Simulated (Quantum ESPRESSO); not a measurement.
# Simulated XPS, UPS and emission spectra of HgS, part 11 of 15

What would valence photoemission of HgS look like, and what sets its shape?

Quantum ESPRESSO 7.5; DFT, PBE, plane waves, ultrasoft GBRV pseudopotentials, scalar-relativistic (the session's first sound run).

So far. Step 6 (With spin–orbit coupling: self-consistent run): The run ends at a pressure of 3.59 GPa, with forces up to 0.23 eV/Å. Step 10 (With LDA: self-consistent run): At this level the gap is 1.30 eV on the k-mesh of the self-consistent run, which can miss the band edges.

### Step 12. Projected DOS and spectra

Level of this step: DFT, LDA, plane waves, ultrasoft GBRV pseudopotentials, scalar-relativistic (Quantum ESPRESSO).

projwfc.x splits the states by atom and shell, which the spectra need, since each shell has its own cross section.

The input, projwfc.in:

```
&projwfc
  prefix = 'pes'
  outdir = './tmp'
  filpdos = 'pes'
  ngauss = 0
  degauss = 0.00735
  DeltaE = 0.05
  Emin = -22.4
  Emax = 19.6
/
```

The run is started by

```console
OMP_NUM_THREADS=1 mpirun -n 4 projwfc.x -nk 4 -in projwfc.in > projwfc.out
```

Output:

```text
[banner, memory and clock lines left out]
Program PROJWFC v.7.5 starts

          URL

     ./tmp/pes.save/

     IMPORTANT: XC functional enforced from input :
     Exchange-correlation= PZ
                           (   1   1   0   0   0   0   0)
     Any further DFT definition will be discarded
     Please, verify this is what you really want

     G-vector sticks info

     Gaussian broadening (read from input): ngauss,degauss=   0    0.007350

     Calling projwave ....

  Problem Sizes
  natomwfc =           39
  nbnd     =           43
  nkstot   =           69
  npwx     =         4122
  nkb      =          108

     Atomic states used for projection
     (read from pseudopotential files):

     state #   1: atom   1 (Hg ), wfc  1 (l=2 m= 1)
     state #   2: atom   1 (Hg ), wfc  1 (l=2 m= 2)
     state #   3: atom   1 (Hg ), wfc  1 (l=2 m= 3)
     state #   4: atom   1 (Hg ), wfc  1 (l=2 m= 4)
     state #   5: atom   1 (Hg ), wfc  1 (l=2 m= 5)
     state #   6: atom   1 (Hg ), wfc  2 (l=0 m= 1)
     state #   7: atom   1 (Hg ), wfc  3 (l=1 m= 1)
     state #   8: atom   1 (Hg ), wfc  3 (l=1 m= 2)
     state #   9: atom   1 (Hg ), wfc  3 (l=1 m= 3)
     state #  10: atom   2 (Hg ), wfc  1 (l=2 m= 1)
     state #  11: atom   2 (Hg ), wfc  1 (l=2 m= 2)
     state #  12: atom   2 (Hg ), wfc  1 (l=2 m= 3)
     state #  13: atom   2 (Hg ), wfc  1 (l=2 m= 4)
     state #  14: atom   2 (Hg ), wfc  1 (l=2 m= 5)
     state #  15: atom   2 (Hg ), wfc  2 (l=0 m= 1)
     state #  16: atom   2 (Hg ), wfc  3 (l=1 m= 1)
[...]
state #  20: atom   3 (Hg ), wfc  1 (l=2 m= 2)
     state #  21: atom   3 (Hg ), wfc  1 (l=2 m= 3)
     state #  22: atom   3 (Hg ), wfc  1 (l=2 m= 4)
     state #  23: atom   3 (Hg ), wfc  1 (l=2 m= 5)
     state #  24: atom   3 (Hg ), wfc  2 (l=0 m= 1)
     state #  25: atom   3 (Hg ), wfc  3 (l=1 m= 1)
     state #  26: atom   3 (Hg ), wfc  3 (l=1 m= 2)
     state #  27: atom   3 (Hg ), wfc  3 (l=1 m= 3)
     state #  28: atom   4 (S  ), wfc  1 (l=0 m= 1)
     state #  29: atom   4 (S  ), wfc  2 (l=1 m= 1)
     state #  30: atom   4 (S  ), wfc  2 (l=1 m= 2)
     state #  31: atom   4 (S  ), wfc  2 (l=1 m= 3)
     state #  32: atom   5 (S  ), wfc  1 (l=0 m= 1)
     state #  33: atom   5 (S  ), wfc  2 (l=1 m= 1)
     state #  34: atom   5 (S  ), wfc  2 (l=1 m= 2)
     state #  35: atom   5 (S  ), wfc  2 (l=1 m= 3)
     state #  36: atom   6 (S  ), wfc  1 (l=0 m= 1)
     state #  37: atom   6 (S  ), wfc  2 (l=1 m= 1)
     state #  38: atom   6 (S  ), wfc  2 (l=1 m= 2)
     state #  39: atom   6 (S  ), wfc  2 (l=1 m= 3)

 k =   0.0000000000  0.0000000000  0.0000000000
==== e(   1) =    -6.45574 eV ====
     psi = 0.212*[#  28]+0.212*[#  32]+0.212*[#  36]+0.089*[#   6]+0.089*[#  15]
          +0.089*[#  24]+0.019*[#  21]+0.014*[#   2]+0.014*[#  11]+0.008*[#  22]
          +0.006*[#   5]+0.006*[#  14]+0.005*[#   3]+0.005*[#  12]+0.002*[#  38]
          +0.002*[#   4]+0.002*[#  13]+0.002*[#  31]+0.002*[#  35]
    |psi|^2 = 0.990
==== e(   2) =    -5.47454 eV ====
     psi = 0.216*[#  28]+0.216*[#  32]+0.216*[#  36]+0.078*[#   7]+0.078*[#  16]
          +0.078*[#  25]+0.017*[#   6]+0.017*[#  15]+0.017*[#  24]+0.009*[#  21]
          +0.007*[#   2]+0.007*[#  11]+0.004*[#  22]+0.003*[#   5]+0.003*[#  14]
          +0.003*[#  27]+0.002*[#   3]+0.002*[#   8]+0.002*[#  12]+0.002*[#  17]
          +0.002*[#  29]+0.002*[#  33]+0.002*[#  37]+0.002*[#   4]+0.002*[#  13]
          +0.002*[#  38]+0.001*[#  31]+0.001*[#  35]
    |psi|^2 = 0.995
==== e(   3) =    -5.47454 eV ====
     psi = 0.216*[#  28]+0.216*[#  32]+0.216*[#  36]+0.078*[#   7]+0.078*[#  16]
          +0.078*[#  25]+0.017*[#   6]+0.017*[#  15]+0.017*[#  24]+0.009*[#  21]
          +0.007*[#   2]+0.007*[#  11]+0.004*[#  22]+0.003*[#   5]+0.003*[#  14]
          +0.003*[#  27]+0.002*[#   3]+0.002*[#   8]+0.002*[#  12]+0.002*[#  17]
          +0.002*[#  29]+0.002*[#  33]+0.002*[#  37]+0.002*[#   4]+0.002*[#  13]
          +0.002*[#  38]+0.001*[#  31]+0.001*[#  35]
    |psi|^2 = 0.995
==== e(   4) =    -0.46037 eV ====
     psi = 0.159*[#  21]+0.119*[#   2]+0.119*[#  11]+0.075*[#  22]+0.057*[#   5]
          +0.057*[#  14]+0.042*[#  29]+0.042*[#  33]+0.042*[#  37]+0.040*[#   3]
          +0.040*[#  12]+0.020*[#   4]+0.020*[#  13]+0.016*[#  28]+0.016*[#  32]
          +0.016*[#  36]+0.016*[#  39]+0.013*[#  30]+0.013*[#  34]+0.008*[#  31]
          +0.008*[#  35]+0.007*[#   6]+0.007*[#  15]+0.007*[#  24]+0.006*[#   7]
          +0.006*[#  16]+0.006*[#  25]+0.005*[#  38]+0.002*[#   1]+0.002*[#  10]
          +0.002*[#  19]+0.001*[#  27]+0.001*[#  23]
    |psi|^2 = 0.995
==== e(   5) =    -0.46037 eV ====
     psi = 0.159*[#  21]+0.119*[#   2]+0.119*[#  11]+0.075*[#  22]+0.057*[#   5]
          +0.057*[#  14]+0.042*[#  29]+0.042*[#  33]+0.042*[#  37]+0.040*[#   3]
[...]
+0.002*[#  19]+0.001*[#  27]+0.001*[#  23]
    |psi|^2 = 0.995
==== e(   6) =     0.00942 eV ====
     psi = 0.174*[#  21]+0.131*[#   2]+0.131*[#  11]+0.072*[#   1]+0.072*[#  10]
[...]
+0.009*[#  32]+0.009*[#  36]+0.005*[#   4]+0.005*[#  13]
    |psi|^2 = 0.998
==== e(   7) =     0.05219 eV ====
     psi = 0.162*[#   1]+0.162*[#  10]+0.162*[#  19]+0.060*[#  23]+0.049*[#   4]
[...]
+0.007*[#  24]+0.007*[#  39]
    |psi|^2 = 0.998
==== e(   8) =     0.05219 eV ====
     psi = 0.162*[#   1]+0.162*[#  10]+0.162*[#  19]+0.060*[#  23]+0.049*[#   4]
[...]
+0.007*[#  24]+0.007*[#  39]
    |psi|^2 = 0.998
==== e(   9) =     0.37923 eV ====
     psi = 0.288*[#  23]+0.216*[#   4]+0.216*[#  13]+0.072*[#   5]+0.072*[#  14]
[...]
+0.001*[#  29]+0.001*[#  33]+0.001*[#  37]
    |psi|^2 = 0.999
==== e(  10) =     0.49155 eV ====
     psi = 0.176*[#   1]+0.176*[#  10]+0.176*[#  19]+0.136*[#  22]+0.102*[#   5]
[...]
+0.003*[#  12]
    |psi|^2 = 0.997
==== e(  11) =     0.58243 eV ====
     psi = 0.152*[#  23]+0.114*[#   4]+0.114*[#  13]+0.095*[#   1]+0.095*[#  10]
[...]
+0.001*[#  38]
    |psi|^2 = 0.997
==== e(  12) =     0.58243 eV ====
     psi = 0.152*[#  23]+0.114*[#   4]+0.114*[#  13]+0.095*[#   1]+0.095*[#  10]
[...]
+0.001*[#  38]
    |psi|^2 = 0.997
==== e(  13) =     0.87001 eV ====
     psi = 0.115*[#  20]+0.095*[#   3]+0.095*[#  12]+0.089*[#  22]+0.086*[#   5]
[...]
+0.001*[#   6]+0.001*[#  15]+0.001*[#  24]
    |psi|^2 = 0.999
==== e(  14) =     0.87001 eV ====
     psi = 0.115*[#  20]+0.095*[#   3]+0.095*[#  12]+0.089*[#  22]+0.086*[#   5]
[...]
+0.001*[#  39]
[...]
+0.041*[#  13]+0.024*[#   3]+0.024*[#  12]
[...]
+0.001*[#  30]+0.001*[#  34]
[...]
+0.001*[#  30]+0.001*[#  34]
[...]
+0.001*[#  14]
[...]
+0.002*[#   2]+0.002*[#  11]+0.001*[#  26]
[...]
+0.001*[#  25]+0.001*[#  27]
[...]
+0.001*[#   7]+0.001*[#  16]+0.001*[#  25]
[...]
+0.001*[#   7]+0.001*[#  16]+0.001*[#  25]
[...]
+0.001*[#   9]+0.001*[#  18]
[...]
+0.001*[#   4]+0.001*[#  12]+0.001*[#  13]
[...]
+0.001*[#   4]+0.001*[#  12]+0.001*[#  13]
[...]
+0.003*[#  39]+0.001*[#  21]+0.001*[#  22]
[...]
+0.003*[#  39]+0.001*[#  21]+0.001*[#  22]
[...]
+0.003*[#  38]+0.003*[#  31]+0.003*[#  35]
[...]
+0.002*[#  35]
[...]
+0.001*[#  35]
[...]
+0.002*[#  39]
[...]
+0.002*[#  39]
[...]
+0.001*[#  38]
[...]
+0.001*[#  38]
[...]
psi = 0.003*[#  26]+0.002*[#   9]+0.002*[#  18]
[...]
+0.006*[#  37]+0.001*[#  27]
[...]
k =   0.0000000000  0.0000000000  0.1091248947
[...]
+0.002*[#  31]+0.002*[#  35]
[...]
+0.001*[#  13]+0.001*[#  18]+0.001*[#  38]+0.001*[#  23]
[...]
+0.006*[#  24]+0.003*[#  22]
[...]
+0.001*[#   3]+0.001*[#  12]
[...]
+0.001*[#  30]+0.001*[#  34]
[...]
+0.001*[#  24]+0.001*[#  39]
[...]
+0.001*[#  39]
[...]
+0.002*[#   5]+0.002*[#  14]
[...]
+0.002*[#   7]+0.002*[#  11]+0.002*[#  16]+0.002*[#  25]
[...]
+0.002*[#  13]+0.001*[#  26]+0.001*[#   9]+0.001*[#  18]
[...]
+0.001*[#  30]+0.001*[#  34]+0.001*[#  21]+0.001*[#  22]
[...]
+0.002*[#  11]+0.002*[#  38]
[...]
+0.001*[#  30]+0.001*[#  34]
[...]
+0.002*[#  35]
[...]
+0.001*[#  26]
[...]
+0.003*[#  38]+0.002*[#  29]+0.002*[#  33]+0.002*[#  37]
[...]
+0.001*[#  29]+0.001*[#  33]+0.001*[#  37]+0.001*[#  39]
[...]
k =   0.0000000000  0.0000000000 -0.2182497894
[...]
+0.008*[#  10]+0.008*[#  19]+0.003*[#  31]+0.003*[#  35]
[...]
+0.002*[#   5]+0.002*[#  14]
[...]
+0.004*[#  25]+0.003*[#  28]+0.003*[#  32]+0.003*[#  36]
[...]
+0.004*[#  25]+0.003*[#  28]+0.003*[#  32]+0.003*[#  36]
[...]
+0.011*[#   3]+0.011*[#  12]+0.008*[#   4]+0.008*[#  13]
[...]
+0.004*[#  15]+0.004*[#  24]+0.004*[#   3]+0.004*[#  12]
[...]
psi = 0.001*[#   7]+0.001*[#  16]+0.001*[#  25]
[...]
k =   0.0000000000  0.0962250449  0.0000000000
[...]
+0.002*[#  25]+0.001*[#   8]+0.001*[#  17]+0.001*[#  27]
[...]
+0.002*[#  21]+0.001*[#  29]+0.001*[#  33]+0.001*[#  37]
[...]
+0.001*[#  15]+0.001*[#  16]+0.001*[#  24]+0.001*[#  25]
[...]
k =   0.0000000000  0.0962250449  0.1091248947
[...]
+0.002*[#  14]+0.002*[#  20]+0.001*[#  22]
[...]
+0.001*[#  32]+0.001*[#  36]
[...]
+0.001*[#  25]+0.001*[#  20]
[...]
+0.002*[#   4]+0.002*[#  13]
[...]
+0.002*[#   5]+0.002*[#  14]
[...]
+0.001*[#  39]+0.001*[#  31]+0.001*[#  35]
[...]
+0.002*[#  30]+0.002*[#  34]+0.001*[#  39]
[...]
+0.003*[#  30]+0.003*[#  34]+0.002*[#  39]
[...]
+0.001*[#  29]+0.001*[#  33]+0.001*[#  37]
[...]
k =   0.0000000000  0.0962250449 -0.2182497894
[...]
+0.001*[#  26]
[...]
+0.001*[#  38]
[...]
+0.057*[# 
[... cut ...]
0.001*[#  24]
[...]
+0.003*[#  33]+0.003*[#  37]
[...]
k =  -0.0833333333  0.5292377467 -0.1091248947
[...]
+0.002*[#  25]+0.001*[#  23]+0.001*[#  20]
[...]
+0.001*[#  10]+0.001*[#  19]
[...]
+0.001*[#  35]
[...]
+0.002*[#  25]+0.001*[#   9]+0.001*[#  18]
[...]
+0.001*[#  25]
[...]
+0.001*[#  33]+0.001*[#  37]
[...]
+0.001*[#  37]
[...]
+0.001*[#  25]
[...]
+0.001*[#  28]+0.001*[#  32]+0.001*[#  36]
[...]
+0.003*[#  36]
[...]
+0.002*[#  23]+0.002*[#   1]+0.002*[#  10]+0.002*[#  19]
[...]
+0.004*[#  23]+0.004*[#   5]+0.004*[#  14]+0.004*[#  22]
[...]
+0.003*[#  14]+0.003*[#   4]+0.003*[#  13]+0.003*[#  23]
    |psi|^2 = 0.993
==== e(  26) =     5.97025 eV ====
     psi = 0.155*[#  39]+0.124*[#  30]+0.124*[#  34]+0.076*[#  29]+0.076*[#  33]
[...]
+0.003*[#  13]+0.003*[#   5]+0.003*[#  14]+0.003*[#  22]
    |psi|^2 = 0.996
==== e(  27) =     6.21727 eV ====
     psi = 0.137*[#  39]+0.112*[#  30]+0.112*[#  34]+0.077*[#  29]+0.077*[#  33]
[...]
+0.003*[#  27]+0.003*[#  28]+0.003*[#  32]+0.003*[#  36]
    |psi|^2 = 0.995
==== e(  28) =     9.05536 eV ====
     psi = 0.091*[#   6]+0.091*[#  15]+0.091*[#  24]+0.084*[#  29]+0.084*[#  33]
[...]
+0.003*[#   5]+0.003*[#  14]+0.001*[#   4]+0.001*[#  13]
    |psi|^2 = 0.941
==== e(  29) =     9.37995 eV ====
     psi = 0.103*[#   6]+0.103*[#  15]+0.103*[#  24]+0.033*[#  26]+0.033*[#  29]
[...]
+0.001*[#   5]+0.001*[#  14]
    |psi|^2 = 0.922
==== e(  30) =    10.26104 eV ====
     psi = 0.120*[#  26]+0.093*[#   9]+0.093*[#  18]+0.050*[#   7]+0.050*[#  16]
[...]
+0.002*[#   2]+0.002*[#  11]+0.001*[#   3]+0.001*[#  12]
    |psi|^2 = 0.912
==== e(  31) =    10.48686 eV ====
     psi = 0.081*[#   6]+0.081*[#  15]+0.081*[#  24]+0.058*[#  26]+0.047*[#   9]
          +0.047*[#  18]+0.046*[#  39]+0.043*[#  30]+0.043*[#  34]+0.038*[#  31]
          +0.038*[#  35]+0.036*[#   7]+0.036*[#  16]+0.036*[#  25]+0.035*[#  38]
          +0.027*[#   8]+0.027*[#  17]+0.020*[#  28]+0.020*[#  32]+0.020*[#  36]
          +0.016*[#  27]+0.009*[#  29]+0.009*[#  33]+0.009*[#  37]+0.002*[#  21]
          +0.002*[#   2]+0.002*[#  11]+0.002*[#   3]+0.002*[#  12]+0.002*[#  20]

    |psi|^2 = 0.923
==== e(  32) =    11.91216 eV ====
     psi = 0.127*[#  26]+0.107*[#   9]+0.107*[#  18]+0.067*[#   8]+0.067*[#  17]
          +0.047*[#  27]+0.046*[#   7]+0.046*[#  16]+0.046*[#  25]+0.021*[#   6]
          +0.021*[#  15]+0.021*[#  24]+0.019*[#  38]+0.018*[#  29]+0.018*[#  33]
          +0.018*[#  37]+0.015*[#  31]+0.015*[#  35]+0.008*[#  28]+0.008*[#  32]
          +0.008*[#  36]+0.008*[#  30]+0.008*[#  34]+0.004*[#  39]
    |psi|^2 = 0.872
==== e(  33) =    12.36688 eV ====
     psi = 0.097*[#  27]+0.085*[#   7]+0.085*[#  16]+0.085*[#  25]+0.083*[#   8]
```

It took 2 s on 4 MPI ranks of Arm Neoverse V2, shared host; 8.2 s of CPU time.

Numbers from this step:

* gap from the DOS mesh: 1.301 eV
* share of occupied states in no projected shell: 0.0031 of the occupied states in the window

The DOS has structure finer than the step of the table below, so its rows give means over 1 eV, whole bins alone (the curve runs from -13.7 to 9.85 eV). Peaks (eV: height): total -12.1: 7.15, -6.0: 34.0, -4.3: 8.65, -0.7: 6.14; Hg 5d -6.0: 33.1; S 3p -4.3: 2.82, -1.8: 3.85, -1.2: 3.98, -0.7: 4.75; S 3s -12.8: 4.23, -12.1: 5.13; Hg 6s -12.8: 0.504, -4.3: 2.97, 2.5: 1.28, 3.3: 1.23.

Table of DOS by E, zero at the valence-band maximum; means over each step; values in states/eV/cell:

| E (eV) | total | Hg 5d | S 3p | S 3s | Hg 6s | Hg 6p |
| --- | --- | --- | --- | --- | --- | --- |
| -13 | 3.03 | 0.369 | 0.0344 | 1.97 | 0.273 | 0.368 |
| -12 | 2.97 | 0.172 | 0.0198 | 2.08 | 0.0588 | 0.628 |
| -11 | 0 | 0 | 0 | 0 | 0 | 0 |
| -10 | 0 | 0 | 0 | 0 | 0 | 0 |
| -9 | 0 | 0 | 0 | 0 | 0 | 0 |
| -8 | 1.67 | 1.16 | 0.364 | 0.0202 | 0.0914 | 0.0216 |
| -7 | 9.33 | 7.74 | 1.06 | 0.171 | 0.129 | 0.204 |
| -6 | 18.7 | 17.9 | 0.414 | 0.160 | 0.0704 | 0.150 |
| -5 | 0.794 | 0.368 | 0.163 | 0.0378 | 0.179 | 0.0415 |
| -4 | 4.93 | 0.989 | 1.77 | 0.191 | 1.60 | 0.350 |
| -3 | 2.48 | 0.187 | 1.52 | 0.0972 | 0.299 | 0.364 |
| -2 | 4.11 | 0.266 | 3.06 | 0.0838 | 0.195 | 0.488 |
| -1 | 4.70 | 0.374 | 3.65 | 0.0749 | 0.187 | 0.392 |
| 0 | 1.26 | 0.111 | 1.03 | 0.00717 | 0.0449 | 0.0552 |
| 1 | 0.0316 | 0.00297 | 0.0135 | 0.00446 | 0.00726 | 0.00278 |
| 2 | 2.07 | 0.0830 | 0.675 | 0.183 | 0.627 | 0.373 |
| 3 | 3.49 | 0.0968 | 1.10 | 0.214 | 1.02 | 0.791 |
| 4 | 2.27 | 0.0348 | 0.493 | 0.104 | 0.372 | 1.04 |
| 5 | 2.98 | 0.0170 | 0.374 | 0.0939 | 0.189 | 1.90 |
| 6 | 3.47 | 0.0257 | 0.512 | 0.0629 | 0.111 | 2.23 |
| 7 | 3.65 | 0.0280 | 0.555 | 0.0655 | 0.110 | 2.37 |
| 8 | 2.44 | 0.00600 | 0.142 | 0.0841 | 0.0423 | 0.864 |
| 9 | 3.14 | 0.00491 | 0.186 | 0.0674 | 0.0318 | 1.12 |

This run's widths, added to any smearing of the DOS itself: Gaussian 0.45 eV, Lorentzian 0.1 eV plus 0.05 an eV of depth. The intensity by binding energy, zero at the valence-band maximum; values in % of the maximum within 13 eV:

| binding energy (eV) | 21.2 eV | 40.8 eV | 1486.7 eV | 8047.8 eV | 9251.7 eV |
| --- | --- | --- | --- | --- | --- |
| -1 | 0.472 | 0.267 | 0.300 | 0.289 | 0.292 |
| 0 | 4.69 | 1.15 | 1.54 | 1.21 | 1.22 |
| 1 | 15.9 | 3.31 | 4.80 | 3.73 | 3.81 |
| 2 | 14.2 | 2.98 | 4.41 | 3.62 | 3.73 |
| 3 | 8.51 | 2.76 | 3.74 | 3.75 | 3.91 |
| 4 | 14.2 | 7.92 | 9.80 | 11.5 | 12.1 |
| 5 | 12.1 | 11.1 | 11.5 | 11.8 | 11.9 |
| 6 | 98.6 | 98.8 | 98.8 | 98.8 | 98.8 |
| 7 | 45.8 | 43.4 | 43.9 | 43.8 | 43.8 |
| 8 | 10.9 | 9.82 | 10.1 | 10.1 | 10.1 |
| 9 | 2.11 | 2.01 | 2.11 | 2.11 | 2.12 |
| 10 | 0.987 | 1.01 | 1.18 | 1.18 | 1.19 |
| 11 | 0.588 | 0.802 | 1.29 | 1.30 | 1.33 |
| 12 | - | 1.99 | 5.19 | 5.22 | 5.43 |
| 13 | - | 2.32 | 5.25 | 5.40 | 5.63 |

Spectra as before, but with a recipe of its own (widths, and in some runs the light), which changes peak heights and what is resolved: Gaussian 0.45 eV, Lorentzian 0.1 eV plus 0.05 times the binding energy, unpolarised light, analyser at 60°, Fermi edge at 77 K; some photon energies differ too.

Side by side:

| quantity | this run | base run | difference |
| --- | --- | --- | --- |
| gap from the DOS mesh (eV) | 1.301 | 1.425 | -0.124 |

The two runs differ clearly in the gap from the DOS mesh: 1.30 eV against 1.43 eV.

(Part 11 of 15 ends here.)

[Logs are printed without paths, hosts, clocks, repeated set-up lines and the standing remarks that a program may print on its own settings, such as how far it seeks lower states.]

[Hosts, paths, dates, database ids (printed as entryN), source tags and the programs' standing remarks are cut or masked in the printed files.]

[Maps of the electrostatic potential energy from the unnamed code leave out the sawtooth potential of an applied field or a dipole correction, so their vacuum need not be flat; work functions include it.]

[Peak lists hold at most the 14 tallest peaks of each spectrum; further lines can be left out.]
